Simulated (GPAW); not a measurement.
# Mn2ZnAs2: optical spectrum from first principles, part 2 of 2

Aim: the dielectric function of Mn2ZnAs2, and the optical constants that follow from it.

GPAW 26.7.0; DFT, RPBE, plane-wave PAW (GPAW data sets), scalar-relativistic, RPA, optical limit.

So far. Step 2 (Ground state): There are states at the Fermi level within the smearing, so the occupations stay smeared and the carriers get a Drude term.

### 4. Dielectric function, RPA

Local fields let the induced charge screen the field inside the cell, which as a rule lowers ε, most along directions where the density is uneven.

This step: DFT, RPBE, plane-wave PAW (GPAW data sets), scalar-relativistic, RPA, optical limit (GPAW 26.7.0).

df.py reads:

```python
from gpaw.response.df import DielectricFunction

df = DielectricFunction('full.gpw', frequencies={'type': 'nonlinear', 'domega0': 0.03, 'omega2': 8},
                        ecut=50,
                        eta=0.1,
                        nbands=55,
                        rate=0.05,
                        txt='df.txt')
for direction in ['x', 'z']:
    df.get_dielectric_function(xc='RPA', direction=direction, filename=f'df_{direction}.csv')
```

The run is started by

```console
OMP_NUM_THREADS=1 python df.py
```

Numbers of over 12 decimals in the logs are rounded to 6 here.

The log of the run:

```text
Using integrator: PointIntegrator
NonLinearFrequencyDescriptor(from 0.000 to 104.051 eV, 544 points)
Nonperiodic BCs:  [False False False]
Using integrator: PointIntegrator
NonLinearFrequencyDescriptor(from 0.000 to 104.051 eV, 544 points)
Nonperiodic BCs:  [False False False]
Using integrator: PointIntegrator

Calculating chi0 body with:
    Ground state adapter containing:
    Number of spins: 2
    Number of kpoints: 864
    Number of irreducible kpoints: 100
    Number of completely occupied states: 21
    Number of partially occupied states: 32

    Linear response parametrization:
    q_c: [0.0, 0.0, 0.0]
    Number of frequency points: 544
    Planewave cutoff: 50.0
    Number of bands: 55
    Number of planewaves: 85
    Broadening (eta): 0.1

Integrating chi0 body.

Symmetries of q_c:
    Direct symmetries (Uq -> q): 12
    Indirect symmetries (TUq -> q): 0
In total 12 allowed symmetries.

100 groups of equivalent kpoints. 88.425926% reduction.

Integral kind: spectral function

Calculating chi0 optical extensions with:
    Ground state adapter containing:
    Number of spins: 2
    Number of kpoints: 864
    Number of irreducible kpoints: 100
    Number of completely occupied states: 21
    Number of partially occupied states: 32

    Linear response parametrization:
    Number of frequency points: 544
    Planewave cutoff: 50.0
    Number of bands: 55
    Number of planewaves: 85
    Broadening (eta): 0.1
Integrating chi0 head and wings.

Symmetries of q_c:
    Direct symmetries (Uq -> q): 12
    Indirect symmetries (TUq -> q): 0
In total 12 allowed symmetries.

100 groups of equivalent kpoints. 88.425926% reduction.

Integral kind: spectral function wings

Calculating drude chi0 with:
    Number of frequency points:544
    Plasma frequency decay rate: 0.05 eV

    Ground state adapter containing:
    Number of spins: 2
    Number of kpoints: 864
    Number of irreducible kpoints: 100
    Number of completely occupied states: 21
    Number of partially occupied states: 32

Symmetries of q_c:
    Direct symmetries (Uq -> q): 12
    Indirect symmetries (TUq -> q): 0
In total 12 allowed symmetries.

100 groups of equivalent kpoints. 88.425926% reduction.

Integral kind: intraband
Plasma frequency:
[[3.58+0.j 0.  -0.j 0.  +0.j]
 [0.  -0.j 3.58+0.j 0.  +0.j]
 [0.  +0.j 0.  +0.j 3.  -0.j]]
```

Run time: 3.2 min. Hardware: 1 thread of Arm Neoverse V2, shared host; peak memory 0.57 GiB.

Some rows of df_x.csv (energy; Re and Im without local fields; Re and Im with them):

```text
0.000000, 5264.566799, 0.000000, 5263.359741, 0.000000
0.555532, -22.692548, 44.101460, -24.325393, 43.985745
1.143969, -1.930120, 19.012797, -3.389843, 18.250788
1.768324, 2.742614, 13.846432, 1.671605, 12.574743
2.431988, 0.614617, 13.277386, 0.324036, 12.302936
3.138794, 3.300454, 12.415427, 3.021029, 10.699880
3.893091, 1.162263, 12.175027, 1.631748, 10.733104
4.699832, -3.048552, 9.276635, -2.302765, 8.967340
5.564682, -1.914575, 5.515194, -1.724590, 5.332061
6.494155, -3.005118, 5.116389, -2.738029, 5.058235
7.495775, -2.359279, 3.232083, -2.237887, 3.147625
8.578281, -1.626735, 2.159282, -1.575875, 1.962932
9.751884, -1.361488, 1.932637, -1.087835, 1.791801
11.028587, -0.957282, 1.331245, -0.789655, 1.244444
12.422601, -0.765686, 0.890856, -0.575300, 0.908564
13.950874, -0.401681, 0.603192, -0.264016, 0.649383
15.633783, -0.087570, 0.474954, -0.022202, 0.506112
17.496047, 0.039160, 0.383566, 0.138416, 0.417851
```

Sum at mesh points, not converged in k. The Im ε by photon energy; read off at these points:

| photon energy (eV) | E ∥ x | E ∥ z |
| --- | --- | --- |
| 1 | 18.6 | 25.1 |
| 2 | 12.7 | 14.7 |
| 3 | 9.75 | 10.1 |
| 4 | 11.0 | 10.6 |
| 5 | 7.69 | 6.28 |
| 6 | 5.93 | 5.85 |
| 7 | 3.97 | 3.88 |
| 8 | 2.50 | 2.66 |
| 9 | 1.89 | 2.14 |
| 10 | 1.61 | 1.48 |
| 11 | 1.25 | 1.12 |
| 12 | 1.03 | 1.02 |
| 13 | 0.800 | 0.786 |
| 14 | 0.645 | 0.642 |
| 15 | 0.562 | 0.570 |
| 16 | 0.480 | 0.494 |
| 17 | 0.438 | 0.471 |
| 18 | 0.397 | 0.364 |
| 19 | 0.376 | 0.348 |

Values under 1 per cm are given as 1; sum at mesh points, not converged in k. The absorption coefficient by photon energy:

| photon energy (eV) | E ∥ x (1/cm) | E ∥ z (1/cm) |
| --- | --- | --- |
| 0.492 | 3.4e5 | 3.2e5 |
| 1.010 | 3.9e5 | 4.0e5 |
| 1.486 | 4.0e5 | 3.9e5 |
| 1.985 | 4.6e5 | 5.3e5 |
| 2.508 | 6.0e5 | 5.6e5 |
| 3.018 | 5.8e5 | 6.2e5 |
| 3.510 | 7.3e5 | 7.9e5 |
| 3.980 | 9.1e5 | 9.4e5 |
| 4.516 | 1.1e6 | 1.1e6 |
| 4.981 | 1.2e6 | 1.0e6 |
| 5.515 | 1.1e6 | 1.1e6 |
| 6.021 | 1.2e6 | 1.2e6 |
| 6.494 | 1.4e6 | 1.3e6 |
| 6.985 | 1.4e6 | 1.3e6 |
| 7.496 | 1.3e6 | 1.3e6 |
| 8.026 | 1.3e6 | 1.3e6 |
| 8.516 | 1.3e6 | 1.3e6 |
| 9.023 | 1.2e6 | 1.3e6 |
| 9.483 | 1.2e6 | 1.3e6 |
| 10.026 | 1.3e6 | 1.3e6 |
| 10.519 | 1.2e6 | 1.2e6 |
| 11.029 | 1.2e6 | 1.2e6 |
| 11.479 | 1.2e6 | 1.1e6 |
| 12.023 | 1.2e6 | 1.1e6 |
| 12.504 | 1.1e6 | 1.1e6 |
| 13.000 | 1.1e6 | 1.0e6 |
| 13.512 | 1.0e6 | 1.1e6 |
| 14.040 | 9.7e5 | 9.5e5 |
| 14.493 | 9.3e5 | 9.4e5 |
| 14.960 | 9.0e5 | 9.2e5 |
| 15.536 | 8.3e5 | 8.1e5 |
| 16.031 | 7.8e5 | 7.8e5 |
| 16.541 | 7.2e5 | 7.5e5 |
| 16.959 | 7.0e5 | 7.7e5 |
| 17.496 | 6.9e5 | 7.3e5 |
| 18.049 | 6.4e5 | 6.2e5 |
| 18.504 | 6.3e5 | 5.9e5 |
| 18.969 | 6.3e5 | 6.0e5 |

The loss function −Im 1/ε at q → 0 has structure finer than the step of the table below, so its rows give means over 0.5 eV, whole bins alone (the curve runs from 0.305 to 19.4 eV). Peaks (eV: height): E ∥ x 16.64: 2.21; E ∥ z 17.83: 2.37.

Sum at mesh points, not converged in k. Loss function −Im 1/ε at q → 0 against energy loss; means over each step:

| energy loss (eV) | E ∥ x | E ∥ z |
| --- | --- | --- |
| 1.0 | 0.0409 | 0.0391 |
| 1.5 | 0.0704 | 0.0623 |
| 2.0 | 0.0766 | 0.0681 |
| 2.5 | 0.0891 | 0.0888 |
| 3.0 | 0.0939 | 0.0905 |
| 3.5 | 0.0950 | 0.0879 |
| 4.0 | 0.0927 | 0.0923 |
| 4.5 | 0.100 | 0.106 |
| 5.0 | 0.115 | 0.143 |
| 5.5 | 0.158 | 0.162 |
| 6.0 | 0.158 | 0.160 |
| 6.5 | 0.155 | 0.165 |
| 7.0 | 0.176 | 0.196 |
| 7.5 | 0.210 | 0.210 |
| 8.0 | 0.230 | 0.246 |
| 8.5 | 0.299 | 0.289 |
| 9.0 | 0.370 | 0.298 |
| 9.5 | 0.396 | 0.349 |
| 10.0 | 0.420 | 0.403 |
| 10.5 | 0.482 | 0.479 |
| 11.0 | 0.558 | 0.589 |
| 11.5 | 0.615 | 0.681 |
| 12.0 | 0.702 | 0.748 |
| 12.5 | 0.811 | 0.880 |
| 13.0 | 0.955 | 1.03 |
| 13.5 | 1.12 | 1.10 |
| 14.0 | 1.33 | 1.34 |
| 14.5 | 1.54 | 1.47 |
| 15.0 | 1.72 | 1.67 |
| 15.5 | 1.92 | 1.91 |
| 16.0 | 2.07 | 1.98 |
| 16.5 | 2.19 | 2.05 |
| 17.0 | 2.08 | 2.04 |
| 17.5 | 2.13 | 2.22 |
| 18.0 | 2.03 | 2.29 |
| 18.5 | 1.91 | 2.04 |
| 19.0 | 1.94 | 2.00 |

Sum at mesh points, not converged in k. Reflectivity at normal incidence against photon energy; read off at these points:

| photon energy (eV) | E ∥ x (%) | E ∥ z (%) |
| --- | --- | --- |
| 0.50 | 78.3 | 73.9 |
| 1.00 | 63.4 | 61.9 |
| 1.50 | 47.3 | 47.3 |
| 2.00 | 43.3 | 47.5 |
| 2.50 | 44.1 | 41.5 |
| 3.00 | 37.2 | 38.9 |
| 3.50 | 39.4 | 41.7 |
| 4.00 | 42.5 | 43.6 |
| 4.50 | 44.8 | 48.1 |
| 5.00 | 47.3 | 42.6 |
| 5.22 | 48.1 | 41.4 |
| 5.50 | 42.2 | 38.8 |
| 6.00 | 39.0 | 40.7 |
| 6.50 | 46.7 | 44.2 |
| 7.00 | 47.6 | 42.6 |
| 7.50 | 45.9 | 45.5 |
| 8.00 | 48.8 | 45.9 |
| 8.50 | 44.6 | 39.9 |
| 9.00 | 38.9 | 43.2 |
| 9.50 | 37.3 | 42.8 |
| 10.00 | 39.4 | 42.7 |
| 10.50 | 37.7 | 40.8 |
| 11.00 | 36.1 | 38.2 |
| 11.50 | 36.1 | 34.6 |
| 12.00 | 34.5 | 33.4 |
| 12.50 | 34.6 | 32.5 |
| 13.00 | 32.7 | 30.1 |
| 13.50 | 30.7 | 28.7 |
| 14.00 | 28.8 | 28.2 |
| 14.50 | 26.5 | 24.4 |
| 15.00 | 24.5 | 25.3 |
| 15.50 | 22.0 | 20.5 |
| 16.00 | 20.1 | 19.1 |
| 16.50 | 17.5 | 17.0 |
| 17.00 | 14.5 | 16.2 |
| 17.50 | 14.5 | 16.0 |
| 18.00 | 11.9 | 14.0 |
| 18.50 | 10.8 | 11.2 |
| 19.00 | 11.1 | 11.1 |

Sum at mesh points, not converged in k. The Im ε, E ∥ x by photon energy; read off at these points:

| photon energy (eV) | without local fields | with local fields |
| --- | --- | --- |
| 0.50 | 49.2 | 49.2 |
| 1.00 | 19.2 | 18.6 |
| 1.50 | 14.0 | 13.2 |
| 2.00 | 14.0 | 12.7 |
| 2.50 | 12.3 | 11.4 |
| 3.00 | 11.1 | 9.75 |
| 3.18 | 12.6 | 10.9 |
| 3.50 | 11.5 | 10.2 |
| 4.00 | 12.3 | 11.0 |
| 4.50 | 10.1 | 9.60 |
| 5.00 | 7.79 | 7.69 |
| 5.50 | 5.45 | 5.32 |
| 6.00 | 6.24 | 5.93 |
| 6.50 | 5.09 | 5.03 |
| 7.00 | 4.03 | 3.97 |
| 7.50 | 3.23 | 3.14 |
| 8.00 | 2.56 | 2.50 |
| 8.50 | 2.19 | 2.01 |
| 9.00 | 2.13 | 1.89 |
| 9.50 | 2.07 | 1.89 |
| 10.00 | 1.67 | 1.61 |
| 10.50 | 1.47 | 1.44 |
| 11.00 | 1.33 | 1.25 |
| 11.50 | 1.20 | 1.14 |
| 12.00 | 1.05 | 1.03 |
| 12.50 | 0.869 | 0.889 |
| 13.00 | 0.783 | 0.800 |
| 13.50 | 0.689 | 0.729 |
| 14.00 | 0.597 | 0.645 |
| 14.50 | 0.528 | 0.595 |
| 15.00 | 0.493 | 0.562 |
| 15.50 | 0.472 | 0.514 |
| 16.00 | 0.459 | 0.480 |
| 16.50 | 0.436 | 0.444 |
| 17.00 | 0.433 | 0.438 |
| 17.50 | 0.383 | 0.417 |
| 18.00 | 0.369 | 0.397 |
| 18.50 | 0.357 | 0.396 |
| 19.00 | 0.303 | 0.376 |

From ε follow the optical constants at some laser and lamp lines:

| wavelength (nm) | n x | k x | R (%) x | 1/α x | n z | k z | R (%) z | 1/α z |
| --- | --- | --- | --- | --- | --- | --- | --- | --- |
| 1064 | 2.76 | 3.293 | 55.8 | 26 nm | 2.82 | 3.430 | 57.2 | 25 nm |
| 633 | 2.78 | 2.307 | 43.3 | 22 nm | 2.86 | 2.652 | 47.8 | 19 nm |
| 532 | 2.75 | 2.433 | 45.0 | 17 nm | 2.53 | 2.441 | 45.1 | 17 nm |
| 450 | 2.39 | 1.931 | 37.2 | 19 nm | 2.63 | 2.087 | 40.0 | 17 nm |
| 405 | 2.61 | 1.917 | 37.5 | 17 nm | 2.54 | 2.017 | 38.8 | 16 nm |
| 308 | 2.39 | 2.276 | 42.7 | 11 nm | 2.27 | 2.320 | 43.5 | 11 nm |
| 248 | 1.64 | 2.341 | 47.3 | 8.4 nm | 1.52 | 2.061 | 42.6 | 9.6 nm |

In reflection the computed colour is faintly yellow-green: x = 0.322, y = 0.345, luminous reflectivity 44 %.

### 5. Summary of results

**Reading.** At this level (RPBE, RPA) Mn2ZnAs2 is a metal. The mesh is too coarse to trust the carriers' weight, the reflectivity or the colour to better than tens of per cent. In reflection the computed colour is faintly yellow-green: x = 0.322, y = 0.345, luminous reflectivity 44 %. The carriers' damping of 0.05 eV is typed, not computed; it shapes the response at the lowest energies. The magnetic state comes from one start and need not be the lowest. The curves end at 19 eV, about where the summed bands run out. In this version of GPAW the matrix elements of the optical limit are incomplete, which can lower ε − 1 by up to a tenth where first-row anions or d states rule, and shift it by more in d metals. GPAW's carrier term has the form −ωp²/(ω + i·rate)², which damps like twice the rate and fails at low energy, so the curves leave the lowest energies out. The sum runs over mesh points 0.16 Å⁻¹ apart with no interpolation, so peaks are partly noise of the mesh, and the Drude plasma energy, a sum over the Fermi surface, isn't converged.

[Machine, clock and banner lines and Python warnings are left out of the logs.]

[Logs are printed without paths, hosts, clocks, repeated set-up lines and the standing remarks that a program may print on its own settings, such as how far it seeks lower states.]

[Hosts, paths, dates, database ids (printed as entryN), source tags and the programs' standing remarks are cut or masked in the printed files.]
